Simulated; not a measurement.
# Charge state +1 of B_Al in Al2O3 (R-3c), part 2 of 2

One charge state (+1) of a substitutional impurity in Al2O3 (R-3c), run in a cell of 80 host atoms with 1 Al taken out and 1 B put in.

Plane-wave PAW DFT, PBEsol; relaxation and single points of a defect supercell at fixed charge in a uniform background.

So far. Step 2 (Geometry, PBEsol): Among the atoms that came to bonding distance: O20–B2 1.41 Å (from 1.86); O26–B2 1.41 Å (from 1.86); O49–B2 1.41 Å (from 1.86).

## 3. Levels and charges at this geometry

Level of this step: plane-wave PAW DFT, PBEsol; single point of a charged defect supercell on the structure relaxed with PBEsol; PAW set soft_1.

The relaxed structure is kept and the sampling changed to a 2×2×2 shifted mesh. This run also reports how far each state near the gap is spread, and the spin density at the nuclei.

The sampling is now a 2×2×2 shifted mesh.

qp1_M1.point/input.yaml reads:

```yaml
crystal:
  checkpoint: "../qp1_M1.relax.run"
  host: checkpoint
total_charge: 1
basis:
  ecutwfc: 420
  xc_grid: 2
hamiltonian:
  xc: pbesol
  pseudopotentials: { kind: paw, paw: { folder: soft_1 }, xc_functional: pbe }
kpoints:
  mp_grid: { grid: [2, 2, 2], shift: [0.5, 0.5, 0.5] }
magnetization:
  spin_polarized: true
  initial_magnetization: 1
  spin_locking: { lock_magnetization: hard }
scf:
  occupations: { method: fermi_dirac, width: 0.01 }
  max_iter: 60
output:
  forces: true
  eigenvalues: true
  charged_corrections:
    epsilon: [3.29, 3.29, 3.26]
    static_epsilon: [9.66, 9.66, 11.75]
    defect_position: [0.426023, 0.426023, 0.426023]
  eigenstates: { localisation: true }
  populations: true
  efg: {}
checkpoint:
  read: "../qp1_M1.relax.run"
  write: "../qp1_M1.point.run"
  compress: false
  write_wavefunctions: false
  write_every: 100000
```

On the command line:

```console
dft run input.yaml --threads 4 --pin off --max-ram 7536MiB --backend cpu --events-out ev --progress --plain --runs-dir out
```

Numbers of over 12 decimals in the logs are rounded to 6 here.

What it wrote:

```text
[...]
crystal.checkpoint: the structure is that of <dir>, a `relax` run, at its step 10: its result, under pbesol at a charge of 1 e; 80 atoms read, 0 with a starting moment; crystal.structure_sha256 for this input is
[...]
Crystal: 80 atoms, lattice volume = 684.717 Å³
Basis set: ecut = 420 eV, 13355 PW (Γ), exchange–correlation on 144×144×144 points (8 copies of the dense FFT grid, shifted against one another)
Bands: 272, of which v1, the nominal top of the filled ones, is band 192 counted from 1 (191 counted from 0)
Symmetry: 1 space group operations
[...]
k-points: 4 of 8 (time reversal used)
[...]
Stability of the state it starts from, as read at its close in the collinear treatment: not read negative (Ritz values of 1 − χ₀K, real part plus size of imaginary part, from 0.97 to 1.1, by its mixing steps under no symmetry); [...]
Starting moments: Σ|m| = 1 μB on 80 of 80 sites; this step starts from the density that it was given
[...]
iter 1 solved again at ethr=4.85e-7 eV; its pass at ethr=3.10e-3 eV (dr2=1.86e-3 eV) is discarded
[...]
SCF iter  12: F=-43463.743996 eV  HF=-43463.743996 eV  |F-HF|=6.77e-10  |Δ(HF+E_count)|=   3.43e-9  Δρ=2.69e-7 (↑1.76e-7 ↓2.69e-7)  dr2=1.04e-9  dr2_m=5.34e-11  M=1.000 μB ∫|m|=1.071 μB  ethr=1.71e-11  ⟨swp⟩=3.0  Hψ=3745  notcnv=0
SCF 1 converged in 12 iterations: F = -43463.743996 eV  dr2 = 1.04e-9
[...]
SCF converged after 12 iterations
[...]
Magnetization: 1.0000 μB (192.0000 up, 191.0000 down)
Absolute magnetization: 1.0717 μB (∫|ρ↑−ρ↓|, with the PAW one-centre terms)
[...]
Per-site moments (μB) at R_I (Å): [(-0.00172062, 0.781178), (-0.000218416, 0.583641), (-8.268565751709127e-5, 0.765485), [... 77 left out ...]
Free energy (F): -43463.743996 eV
[...]
Internal energy: -43463.734671 eV  (E = F + TS)
E sigma→0 (E₀):  -43463.739334 eV
Entropy (-TS):   -0.009325 eV (-0.117 meV/atom)
Fermi energy:    7.717726 (↑ 10.527745, ↓ 7.717726) eV
[...]
--- Forces (eV/Å), atoms counted from 1 ---
  atom   1  Al    -0.00923688    -0.00393153    -0.02238407
  atom   2  B      0.00640291     0.00068249     0.00419971
  [... 15 atoms left out ...]
  atom  18  O     -0.00240407    -0.00627014    -0.00507857
  [... 1 atom left out ...]
  atom  20  O     -0.00402998     0.00637355    -0.00714649
  [... 4 atoms left out ...]
  atom  25  O     -0.00182604     0.01261234    -0.00006828
  atom  26  O      0.00401816     0.00070501    -0.00810292
  [... 6 atoms left out ...]
  atom  33  Al     0.00502924    -0.00554104    -0.00024290
  [... 13 atoms left out ...]
  atom  47  O      0.01507161    -0.00434821    -0.00701418
  [... 1 atom left out ...]
  atom  49  O     -0.00089883    -0.00438541    -0.00783486
  [... 3 atoms left out ...]
  atom  53  Al     0.00556393     0.01014848     0.01043776
  [... 27 atoms left out ...]
  max |Σ_I F_I| component: 1.59e-5 eV/Å
--- PAW observables at the nuclei: V_zz in 10²¹ V/m², potentials from the cell's mean, atoms counted from 1 ---
  atom   1  Al V_zz =    +0.349736   η = 0.0308   by run symmetry: allowed
            electrostatic potential = -1231.696188 V   contact ρ = 10081.306268 e/Å³   contact ρ_s (e/Å³): all electrons -0.083891, valence -0.085254
  atom   2  B  V_zz =    +2.646524   η = 0.0006   by run symmetry: allowed
[...]
atom  18  O  V_zz =    -2.356211   η = 0.4066   by run symmetry: allowed
[...]
atom  20  O  V_zz =    +6.976919   η = 0.5045   by run symmetry: allowed
[...]
atom  25  O  V_zz =    -2.474746   η = 0.3994   by run symmetry: allowed
[...]
atom  26  O  V_zz =    +6.976536   η = 0.5003   by run symmetry: allowed
[...]
atom  33  Al V_zz =    +1.885050   η = 0.4317   by run symmetry: allowed
[...]
atom  47  O  V_zz =    -2.369070   η = 0.3756   by run symmetry: allowed
[...]
atom  49  O  V_zz =    +6.979492   η = 0.5034   by run symmetry: allowed
[...]
atom  53  Al V_zz =    +1.891357   η = 0.4438   by run symmetry: allowed
[...]
F Makov-Payne    = n/a  (the rows are of the electrons' constant alone; dft place-levels tells what screens the charge)
[...]
--- Band table (eV; the first three rows and the last of 8) ---
[...]
[... further k-points left out ...]
--- Löwdin populations: 80 sites ---
  site symbol       q [e]    m [muB]
     0     Al      1.7461    -0.0100
     1      B      2.3661    -0.0024
  [... 15 atoms left out ...]
    17      O      6.7058     0.2215
  [... 1 atom left out ...]
    19      O      6.5256     0.0080
  [... 4 atoms left out ...]
    24      O      6.7026     0.2278
    25      O      6.5256     0.0082
  [... 6 atoms left out ...]
    32     Al      1.7273    -0.0044
  [... 13 atoms left out ...]
    46      O      6.7066     0.2199
  [... 1 atom left out ...]
    48      O      6.5255     0.0081
  [... 3 atoms left out ...]
    52     Al      1.7272    -0.0043
  [... 27 atoms left out ...]
  spilling = 0.007729 (of n_electrons = 383.000000)
```

Wall time 2.7 min (4 threads of Arm Neoverse V1, shared host); peak memory 3.9 GiB; 9.9 min of CPU time.

Under PBEsol at a 2×2×2 shifted mesh the largest force component on this structure is 0.03 eV/Å.

States next to the filling edge at the first k-point, on the run's own zero (eigenstates.tsv). The participation number counts the atoms that a state is spread over, of 80; bands count from 0.

| spin | band | energy (eV) | occupation | participation | largest share on | share |
| --- | --- | --- | --- | --- | --- | --- |
| down | 185 | 7.163 | 1.00 | 33.6 | O10 | 0.07 |
| down | 186 | 7.184 | 1.00 | 32.2 | O17 | 0.07 |
| down | 187 | 7.315 | 1.00 | 37.4 | O6 | 0.05 |
| down | 188 | 7.329 | 1.00 | 29.0 | O9 | 0.08 |
| down | 189 | 7.565 | 1.00 | 9.6 | O18 | 0.18 |
| down | 190 | 7.724 | 0.35 | 8.2 | O47 | 0.20 |
| down | 191 | 7.751 | 0.03 | 8.3 | O25 | 0.20 |
| down | 192 | 13.630 | 0.00 | 44.3 | B2 | 0.11 |
| down | 193 | 13.715 | 0.00 | 5.1 | B2 | 0.43 |
| down | 194 | 15.139 | 0.00 | 76.0 | Al71 | 0.03 |
| down | 195 | 16.103 | 0.00 | 50.2 | Al71 | 0.07 |
| up | 186 | 7.168 | 1.00 | 34.2 | O17 | 0.06 |
| up | 187 | 7.251 | 1.00 | 31.2 | O25 | 0.07 |
| up | 188 | 7.263 | 1.00 | 27.7 | O9 | 0.07 |
| up | 189 | 7.288 | 1.00 | 13.6 | O47 | 0.15 |
| up | 190 | 7.413 | 1.00 | 22.4 | O25 | 0.10 |
| up | 191 | 7.436 | 1.00 | 19.3 | O47 | 0.12 |
| up | 192 | 13.618 | 0.00 | 44.8 | B2 | 0.11 |
| up | 193 | 13.709 | 0.00 | 5.0 | B2 | 0.43 |
| up | 194 | 15.125 | 0.00 | 76.1 | Al71 | 0.02 |
| up | 195 | 16.096 | 0.00 | 50.3 | Al71 | 0.07 |
| up | 196 | 16.221 | 0.00 | 46.4 | O26 | 0.04 |

Valence electrons by atom (Löwdin), nearest atoms first, with the excess over far atoms of the same element, which can also hold differences between inequivalent host sites (the log counts sites from 0):

| atom | distance from the centre (Å) | electrons | excess |
| --- | --- | --- | --- |
| B2 | 0.81 | 2.366 | - |
| O20 | 1.65 | 6.526 | -0.239 |
| O26 | 1.65 | 6.526 | -0.239 |
| O49 | 1.65 | 6.525 | -0.239 |
| O18 | 2.14 | 6.706 | -0.059 |
| O25 | 2.14 | 6.703 | -0.062 |
| O47 | 2.14 | 6.707 | -0.058 |
| Al1 | 2.59 | 1.746 | 0.008 |

The largest moments in the atoms' spheres: O25 0.18, O18 0.17, O47 0.17, O66 0.05, O59 0.05, O40 0.05 μB.

Isotropic hyperfine couplings from the contact spin densities (Fermi contact term with core polarisation, no dipolar part), the largest:

| atom | isotope | distance from the centre (Å) | contact spin density (e/Å³) | A (MHz) |
| --- | --- | --- | --- | --- |
| Al1 | 27Al | 2.59 | -0.0839 | -14.5 |
| Al24 | 27Al | 3.55 | -0.0589 | -10.2 |
| Al44 | 27Al | 3.55 | -0.0571 | -9.9 |
| Al14 | 27Al | 3.55 | -0.0571 | -9.9 |
| O25 | 17O | 2.14 | 0.0968 | -8.7 |
| O18 | 17O | 2.14 | 0.0945 | -8.5 |
| O47 | 17O | 2.14 | 0.0935 | -8.4 |
| Al33 | 27Al | 2.75 | -0.0452 | -7.8 |
| Al53 | 27Al | 2.75 | -0.0440 | -7.6 |
| Al63 | 27Al | 2.76 | -0.0437 | -7.5 |

From the caveats of place-levels on the PBEsol run of this state at a 2×2×2 shifted mesh, each cut to its opening words:

- charge +1 (1 μB): it parts from the run at its places by a charge that spreads by about 1.6 Å along one vector (1.4 Å or more is wide), by its potential at epsilon [3.29, 3.29, [...]
- charge +1 (1 μB): the far atoms show a dipole or second moment of the defect's charge, for which the correction takes or leaves out 0.168 eV: further moments aren't read, and [...]
- charge +1 (1 μB): its displacements don't fall off away from the defect: farther atoms stand 0.02 Å off the host's places

## 4. Summary of results

- charge: +1
- total moment: 1.00 μB, locked in the input
- energy gained in the first finished relaxation of this state as set up: 4.86 eV, from the randomly displaced start
- largest displacement from the ideal sites: 0.81 Å
- neighbours of B2: O 1.41, O 1.41, O 1.41, O 2.76, O 2.76, O 2.76, O 2.77, O 2.77, O 2.77 Å
- correction by place-levels, image charge and alignment (PBEsol): 0.06 eV
- move of B2 off its site: 0.81 Å
- states at the filling edge: filled in part
- largest moment in an atom's sphere: 0.18 μB on O25; 2 others come within a tenth of that

What this shows: At charge +1 the cell relaxes by 4.86 eV from its start (a figure that depends in part on that start) in its first finished relaxation; after the last one (PBEsol) atoms stand up to 0.81 Å from the ideal sites. place-levels (PBEsol) holds charge +1 at 1 μB, and puts (+1/0) at 0.25 eV above the valence top, with a gap of 6.04 eV. The energy fell by 4.855 eV from the randomly displaced start; against the sites as typed, B2 ends farthest off, by 0.81 Å, once the mean shift is taken out. B2 ends 0.81 Å from where it was put, so the defect's name tells the start alone. Against a neutral run at the same places, place-levels reads the difference in charge as wide (1.61 Å where it is widest against the cell, wide from 1.36 Å); the carrier so read can be that of either run. Under PBEsol at a 2×2×2 shifted mesh, some levels at the filling edge are filled in part, under a smearing of 0.01 eV. Limits: PBEsol makes the gap too small and tends to spread out bound carriers.

[Logs are printed without paths, hosts, clocks, repeated set-up lines and the standing remarks that a program may print on its own settings, such as how far it seeks lower states.]

[Hosts, paths, dates, database ids (printed as entryN), source tags and the programs' standing remarks are cut or masked in the printed files.]

[A defect's name tells the site on which it was built; relaxed atoms can leave that site.]

[For some hosts the program warned that the k-mesh of the response run may be too coarse for force constants and the static dielectric constant; such warnings are not shown here.]
